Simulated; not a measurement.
## Debugging a many-body input for CdGa2Se4 (I-4)

What is wrong with this input for CdGa2Se4 (I-4)?

Method: G0W0 on LDA, plane waves, PAW; PAW set soft_1.

## Step 1: Set-up

The structure is tetragonal, space group I-4 (No. 82). The conventional cell has a = 5.743 Å, b = 5.743 Å, c = 10.730 Å, α = 90.00°, β = 90.00°, γ = 90.00°. Nearest to Cd lie 4 Se at 2.62 Å. Nearest to Ga lie 4 Se at 2.41 Å. Nearest to Se lie 2 Ga at 2.41 Å and 1 Cd at 2.62 Å. Farther neighbours and most contacts between anions are not listed.

Structure file:

```cif
data_structure
_symmetry_space_group_name_H-M 'I-4'
_symmetry_Int_Tables_number 82
_cell_length_a 5.7430
_cell_length_b 5.7430
_cell_length_c 10.7300
_cell_angle_alpha 90.000
_cell_angle_beta 90.000
_cell_angle_gamma 90.000
_cell_volume 353.90
loop_
_atom_site_label
_atom_site_type_symbol
_atom_site_symmetry_multiplicity
_atom_site_Wyckoff_symbol
_atom_site_fract_x
_atom_site_fract_y
_atom_site_fract_z
_atom_site_occupancy
Cd1 Cd 2 a 0.00000 0.00000 0.00000 1
Ga1 Ga 2 c 0.00000 0.50000 0.25000 1
Ga2 Ga 2 b 0.50000 0.50000 0.00000 1
Se1 Se 8 g 0.27401 0.25811 0.13871 1
```

Geometry: measured cell, ions relaxed with LDA. The runs that relaxed it are not among those shown.

## Step 2: First try

input.yaml

```yaml
crystal:
  lattice:
    - [-2.8715, 2.8715, 5.365]
    - [2.8715, -2.8715, 5.365]
    - [2.8715, 2.8715, -5.365]
  atoms:
    - { symbol: Cd, position: [0.0, 0.0, 0.0] }
    - { symbol: Ga, position: [0.75, 0.25, 0.5] }
    - { symbol: Ga, position: [0.5, 0.5, 0.0] }
    - { symbol: Se, position: [0.3968223947, 0.4127217185, 0.5321185267] }
    - { symbol: Se, position: [0.5872782815, 0.1193968083, -0.0158993237] }
    - { symbol: Se, position: [0.8806031917, 0.864703868, 0.4678814733] }
    - { symbol: Se, position: [0.135296132, 0.6031776053, 1.0158993237] }
kpoints:
  mp_grid: { grid: [1, 1, 1] }
hamiltonian:
  xc: lda
  pseudopotentials: { kind: paw, paw: { folder: soft_1 }, xc_functional: pbe }
scf:
  occupations: { method: fixed }
gw:
  n_empty_bands: 287
  ecut_chi: 80
  qp_bands: [v2, c2]
  qp_kpoints: band_edges
  screening: { model: contour_deformation }
```

Run with:

```sh
$ dft run input.yaml --threads 2 --pin off --max-ram 92160MiB --backend cuda --events-out ev --progress --plain --runs-dir out --devices 1 --max-vram 13GiB
```

Numbers of over 12 decimals in the logs are rounded to 6 here.

The program printed:

```text
GPUs: using 1 of 1 available (devices: 1).
Engine: dft, x86_64-unknown-linux-gnu
Pseudopotentials: kind: paw
Pseudopotential: Cd, paw, valence charge 20, recommended cutoff 420 eV (normal), soft_1/Cd.paw
Pseudopotential: Ga, paw, valence charge 13, recommended cutoff 420 eV (normal), soft_1/Ga.paw
Pseudopotential: Se, paw, valence charge 16, recommended cutoff 420 eV (normal), soft_1/Se.paw
Functional definition: SPW92
  exchange = slater_x
  correlation = pw_c
device memory: the entry about to start is reckoned to put 1.6 GiB on a device that reports 41.5 GiB free (of which the cap on the GPU budget leaves the run 13.0 GiB)
GPU FFT provider: cuFFT
GPU libraries: cuBLAS 13.8.2, cuFFT 12.4.0, cuSOLVER 12.3.4
Crystal: 7 atoms, lattice volume = 176.949 Å³
Basis set: ecut = 420 eV, 3457 PW (Γ)
Bands: 66, of which v1, the nominal top of the filled ones, is band 55 counted from 1 (54 counted from 0)
Symmetry: 4 space group operations
Space group: I-4 (ITA 82), of the structure as read, at distance tolerance 5.6e-5 Å
k-points: 1
Non-local potential: Cd, projectors of the file, l = 0: 3, l = 1: 2, l = 2: 2, l = 3: 1
Non-local potential: Ga, projectors of the file, l = 0: 2, l = 1: 2, l = 2: 3, l = 3: 1
Non-local potential: Se, projectors of the file, l = 0: 2, l = 1: 2, l = 2: 3, l = 3: 1
PAW form: soft (Blöchl's): semilocal exchange-correlation on the pseudo side does not see the compensation charge
PAW frozen core: Cd, regenerated for the run's functional, and the local potential with it (the file was generated under x = pbe(κ = 0.804, μ = 0.219515), c = pbe(β = 0.066725))
PAW frozen core: Ga, regenerated for the run's functional, and the local potential with it (the file was generated under x = pbe(κ = 0.804, μ = 0.219515), c = pbe(β = 0.066725))
PAW frozen core: Se, regenerated for the run's functional, and the local potential with it (the file was generated under x = pbe(κ = 0.804, μ = 0.219515), c = pbe(β = 0.066725))
PAW one-centre angular grid: Cd, 590 points (default); XC on 64 Gauss nodes
PAW one-centre angular grid: Ga, 590 points (default); XC on 64 Gauss nodes
PAW one-centre angular grid: Se, 590 points (default); XC on 64 Gauss nodes
Initial density: superposition of atomic densities (chi_scale 0.1, normalization cell, long waves kept (reshape's long-wave potential 0.03 eV rms))
Initial wavefunctions: pseudopotential atomic-orbital guess
GPU buffer pool allocated for 91125 grid points (all kernels)
GPU transforms: local potential and band sums: pruned to the plane-wave sphere, on 45×45×45
Functional: x = slater, c = lda
SCF iter   1: F=—  HF=-37069.641525 eV  |F-HF|=—  |Δ(HF+E_count)|=         —  Δρ=5.45e-2  dr2=4.76e0  ethr=3.10e-3  ⟨swp⟩=4.0  Hψ=197  notcnv=0  defer=8
preconditioner: auto → Resta (q_TF=auto, 2.520 Å⁻¹)  ε∞=3.3  [insulator: Δε(μ)=1.062 eV  Ē_g=14.360 eV  n_scr=60 (ndim 8)  ℏωp=22.0 eV  f_vac=0.048  ε∞_Penn≈3.3]
SCF iter   2: F=—  HF=-37068.152635 eV  |F-HF|=—  |Δ(HF+E_count)|=    1.49e0  Δρ=2.20e-2  dr2=6.09e-1  ethr=3.10e-3  ⟨swp⟩=3.0  Hψ=141  notcnv=0  defer=7
SCF iter   3: F=—  HF=-37067.898086 eV  |F-HF|=—  |Δ(HF+E_count)|=   2.55e-1  Δρ=8.59e-3  dr2=9.95e-2  ethr=5.53e-4  ⟨swp⟩=2.0  Hψ=98  notcnv=0  defer=8
SCF iter   4: F=—  HF=-37067.867740 eV  |F-HF|=—  |Δ(HF+E_count)|=   3.03e-2  Δρ=2.13e-3  dr2=7.27e-3  ethr=9.04e-5  ⟨swp⟩=3.0  Hψ=99  notcnv=0  defer=8
SCF iter   5: F=—  HF=-37067.866562 eV  |F-HF|=—  |Δ(HF+E_count)|=   1.18e-3  Δρ=8.45e-4  dr2=1.46e-3  ethr=6.61e-6  ⟨swp⟩=2.0  Hψ=109  notcnv=0  defer=9
SCF iter   6: F=—  HF=-37067.866808 eV  |F-HF|=—  |Δ(HF+E_count)|=   2.46e-4  Δρ=2.35e-4  dr2=1.33e-4  ethr=1.33e-6  ⟨swp⟩=2.0  Hψ=97  notcnv=0  defer=9
SCF iter   7: F=—  HF=-37067.866831 eV  |F-HF|=—  |Δ(HF+E_count)|=   2.32e-5  Δρ=5.21e-5  dr2=6.01e-6  ethr=1.21e-7  ⟨swp⟩=2.0  Hψ=79  notcnv=0  defer=2
SCF iter   8: F=—  HF=-37067.866836 eV  |F-HF|=—  |Δ(HF+E_count)|=   4.62e-6  Δρ=1.72e-5  dr2=5.40e-7  ethr=5.46e-9  ⟨swp⟩=2.0  Hψ=119  notcnv=0  defer=2
SCF iter   9: F=—  HF=-37067.866836 eV  |F-HF|=—  |Δ(HF+E_count)|=   1.93e-7  Δρ=8.60e-6  dr2=9.65e-8  ethr=9.09e-11  ⟨swp⟩=11.0  Hψ=288  notcnv=0
SCF iter  10: F=-37067.866836 eV  HF=-37067.866836 eV  |F-HF|=4.10e-9  |Δ(HF+E_count)|=   6.72e-8  Δρ=2.02e-6  dr2=8.52e-9  ethr=8.77e-11  ⟨swp⟩=3.0  Hψ=135  notcnv=0
SCF 1 converged in 10 iterations: F = -37067.866836 eV  dr2 = 8.52e-9
[...]
device memory: the entry about to start is reckoned to put 2.0 GiB on a device that reports 41.5 GiB free (of which the cap on the GPU budget leaves the run 13.0 GiB)
NSCF: frozen V_eff on 1 k-points
[...]
device memory: the entry about to start is reckoned to put 1.5 GiB on a device that reports 40.9 GiB free (of which the cap on the GPU budget leaves the run 13.0 GiB)
NSCF: frozen V_eff on 1 k-points
G₀W₀ screening: q 1/1
G₀W₀ self-energy: k 1/1
device memory: the entry about to start is reckoned to put 1.3 GiB on a device that reports 39.2 GiB free (of which the cap on the GPU budget leaves the run 13.0 GiB)
NSCF: frozen V_eff on 1 k-points
device memory: the entry about to start is reckoned to put 1.3 GiB on a device that reports 39.2 GiB free (of which the cap on the GPU budget leaves the run 13.0 GiB)
NSCF: frozen V_eff on 1 k-points
device memory: the entry about to start is reckoned to put 1.3 GiB on a device that reports 39.2 GiB free (of which the cap on the GPU budget leaves the run 13.0 GiB)
NSCF: frozen V_eff on 1 k-points
device memory: the entry about to start is reckoned to put 1.3 GiB on a device that reports 39.2 GiB free (of which the cap on the GPU budget leaves the run 13.0 GiB)
NSCF: frozen V_eff on 1 k-points
device memory: the entry about to start is reckoned to put 1.3 GiB on a device that reports 39.2 GiB free (of which the cap on the GPU budget leaves the run 13.0 GiB)
NSCF: frozen V_eff on 1 k-points
device memory: the entry about to start is reckoned to put 1.3 GiB on a device that reports 39.2 GiB free (of which the cap on the GPU budget leaves the run 13.0 GiB)
NSCF: frozen V_eff on 1 k-points
SCF converged after 10 iterations
Free energy (F): -37067.866836 eV
Harris-Foulkes:  -37067.866836 eV  (|F-HF|=4.10e-9)
Internal energy: -37067.866836 eV  (E = F + TS)
E sigma→0 (E₀):  -37067.866836 eV
Fermi energy:    6.497229 eV
--- Per-component energies (eV) ---
  E_band       = -2268.631842
  E_kinetic    = 1111.274289
  E_local      = -18089.334742  (includes V_loc(G=0)·N_el)
  E_nonlocal   = -1455.132012
  E_hartree    = 9498.356082
  E_xc         = -619.630065
  E_vxc        = -669.820421  (∫ρ·V_xc dr)
  E_paw        = -15981.227117  (= ΣΔE_a)
  E_vpaw       = -2162.321941  (= ΣTr[D̂ρ^β])
  E_aug_tail   = -0.001663  (compensation charges beyond the density's cutoff)
  E_ewald      = -11545.264579
  E_core_change = 13.092972  (= ΣΔE_core)
  E_smearing   = -0.000000  (= −TS)
  E_closure    = -0.000000  (closes the sum)
  Σ components = -37067.866836   (vs F -37067.866836, Δ=0.00e0)
--- Band table (eV) ---
  k-point 0: bands = [... 51 lower, 4.6830, 6.3675, 6.4972, 6.4972, 7.7033, 9.3459, 9.3552, 11.3474, ... 7 higher]
--- G₀W₀: contour deformation, 7 samples at zero and on the imaginary axis and 1 off it, 1 q-point, 287 empty bands' worth ---
  eigenvalues of the whole cell's RPA ε∞ on this k-mesh (on a slab, of 1 + 4πα/V) = 49.6001, 76.9214, 76.9214; static W/v taken at q = 0 is 0.014782
  gw.qp_kpoints: band_edges: 1 of 1 stored k-point solved, in 1 pass; an edge of the gap read off the rows below is read off those points alone
    ik  band        ε_KS         Σx   Σc(E_QP)       V_xc       Z   E_QP_lin       E_QP  E_QP is
     0    54      6.4972   -19.8732     3.2649   -16.6144  0.7310     6.5033     6.5033  root
     0    55      6.4972   -19.8732     3.2649   -16.6144  0.7310     6.5033     6.5033  root
     0    56      7.7033    -8.8078    -5.1504   -14.4110  0.7436     8.1600     8.1561  root
     0    57      9.3459    -6.2393    -4.9577   -11.1788  0.7517     9.3277     9.3277  root
```

Elapsed: 5.1 s, on 1 × NVIDIA H100 80GB HBM3 (shared by 6 runs) with 2 threads of AMD EPYC 7R13 (Zen 3), shared host; peak memory 1.1 GiB.

The column dr2 measures how far the density is from self-consistency, as an energy; F and HF (Harris–Foulkes) agree once it is small.

**Diagnosis.**

The run ended normally, though the input holds a fault or crude settings.

The fault: G0W0 on a mesh far too coarse. So few points can't sample the density or the screening, and the band edges may lie elsewhere in the zone.

It printed a gap of 1.65 eV, which is an artefact of the settings.

## Step 3: A better input

G0W0 replaces the xc potential by the self-energy, built once from these orbitals. Only a window of levels is corrected, while the sums run over the empty bands that the input names. This step takes PAW set soft_1 files.

input.yaml: that of step 2 with these lines changed.

```diff
@@ -14,3 +14,3 @@
 kpoints:
-  mp_grid: { grid: [1, 1, 1] }
+  mp_grid: { grid: [4, 4, 4] }
 hamiltonian:
@@ -21,4 +21,4 @@
 gw:
-  n_empty_bands: 287
-  ecut_chi: 80
+  n_empty_bands: 450
+  ecut_chi: 108
   qp_bands: [v2, c2]
```

The program printed:

```text
GPUs: using 1 of 1 available (devices: 1).
[...]
GPU FFT provider: cuFFT
GPU libraries: cuBLAS 13.8.2, cuFFT 12.4.0, cuSOLVER 12.3.4
Crystal: 7 atoms, lattice volume = 176.949 Å³
Basis set: ecut = 420 eV, 3457 PW (Γ)
Bands: 66, of which v1, the nominal top of the filled ones, is band 55 counted from 1 (54 counted from 0)
[... 1 set-up line as in the run before ...]
[...]
k-points: 14 of 64 (time reversal used)
[...]
GPU buffer pool allocated for 91125 grid points (all kernels)
[...]
SCF iter   1: F=—  HF=-37070.924277 eV  |F-HF|=—  |Δ(HF+E_count)|=         —  Δρ=5.37e-2  dr2=5.23e0  ethr=3.10e-3  ⟨swp⟩=4.9  Hψ=2721  notcnv=0  defer=121
[...]
SCF iter   9: F=-37068.978878 eV  HF=-37068.978878 eV  |F-HF|=2.37e-8  |Δ(HF+E_count)|=   3.99e-7  Δρ=5.68e-6  dr2=5.96e-8  ethr=9.09e-11  ⟨swp⟩=10.9  Hψ=4193  notcnv=0
SCF 1 converged in 9 iterations: F = -37068.978878 eV  dr2 = 5.96e-8
[...]
0    54      6.4454   -18.6499     1.6205   -16.6224  0.7576     6.0348     6.0383  root
     0    55      6.4454   -18.6499     1.6205   -16.6224  0.7576     6.0348     6.0383  root
     0    56      7.7320   -10.3393    -3.4168   -14.4087  0.7858     8.3925     8.3845  root
     0    57      9.3194    -8.9819    -3.8564   -13.4376  0.7780     9.9267     9.9186  root
     1    54      5.7909   -17.2540     1.9166   -14.8693  0.7458     5.3170     5.3228  root
     1    55      6.2771   -18.3631     1.7324   -16.2001  0.7541     5.8424     5.8465  root
     1    56      9.2225   -11.0927    -3.7605   -15.5410  0.7694     9.9214     9.9103  root
     1    57      9.4475    -8.3706    -3.8763   -12.7982  0.7818    10.0055     9.9988  root
[...]
13    54      5.5936   -17.4297     2.0726   -14.8700  0.7428     5.0999     5.1065  root
    13    55      5.5936   -17.4297     2.0726   -14.8700  0.7428     5.0999     5.1065  root
    13    56      8.9140    -9.1314    -3.7452   -13.4625  0.7815     9.5071     9.4998  root
    13    57      9.0677    -9.6145    -3.7858   -14.0394  0.7769     9.7159     9.7067  root
[key lines of the parts left out:]
SCF converged after 9 iterations
Free energy (F): -37068.978878 eV
Fermi energy:    6.445402 eV
```

Wall time 77 s (1 × NVIDIA H100 80GB HBM3 (shared by 6 runs) with 2 threads); peak memory 2.2 GiB; 1.9 min of CPU time.

Numbers from this step:

```
bands summed                                 : 505
RPA ε∞ on this mesh (eigenvalues)            : 7.954, 8.292, 8.292
plane waves in the screening matrix          : 437
q-points in the mesh                         : 64
G0W0 gap on the mesh                         : 2.346 eV
k of the valence top                         : 0, 0, 0
k of the conduction bottom                   : 0, 0, 0
starting gap on the mesh                     : 1.287 eV
Z at the valence top                         : 0.7576
Z at the conduction bottom                   : 0.7858
least direct G0W0 gap on the computed points : 2.346 eV
```

The gap on the mesh goes from 1.29 eV to 2.35 eV, a correction of +1.06 eV. Between the two edge states, bare exchange in place of the xc potential would open the gap by 6.10 eV, and correlation takes back 5.04 eV.

## Step 4: Outcome

```
first try  : converged after 5.1 s
better run : G0W0 gap on the mesh 2.35 eV (4×4×4 mesh, 450 empty bands, screening to 108 eV, PAW set soft_1 files)
```

**Reading.** The second run differs in: mesh, empty bands and screening cutoff (eV). Bands and cutoff are finite, so the gap is not at the basis limit. The miss can reach some tenths of an eV and take either sign; the mesh is an error of its own. The many-body steps are scalar-relativistic: spin-orbit coupling is not in them.

[Paths, hosts, dates, memory and timing lines, banners, echoed tables and standing remarks are left out of the program output.]

[Logs are printed without paths, hosts, clocks, repeated set-up lines and the standing remarks that a program may print on its own settings, such as how far it seeks lower states.]

[Runs of the session that timed out or met a known fault of the program may be left out.]

[Cells called generated may have been cut or substituted from an entry of the Crystallography Open Database or the Materials Project.]

[Hosts, paths, dates, database ids (printed as entryN), source tags and the programs' standing remarks are cut or masked in the printed files.]
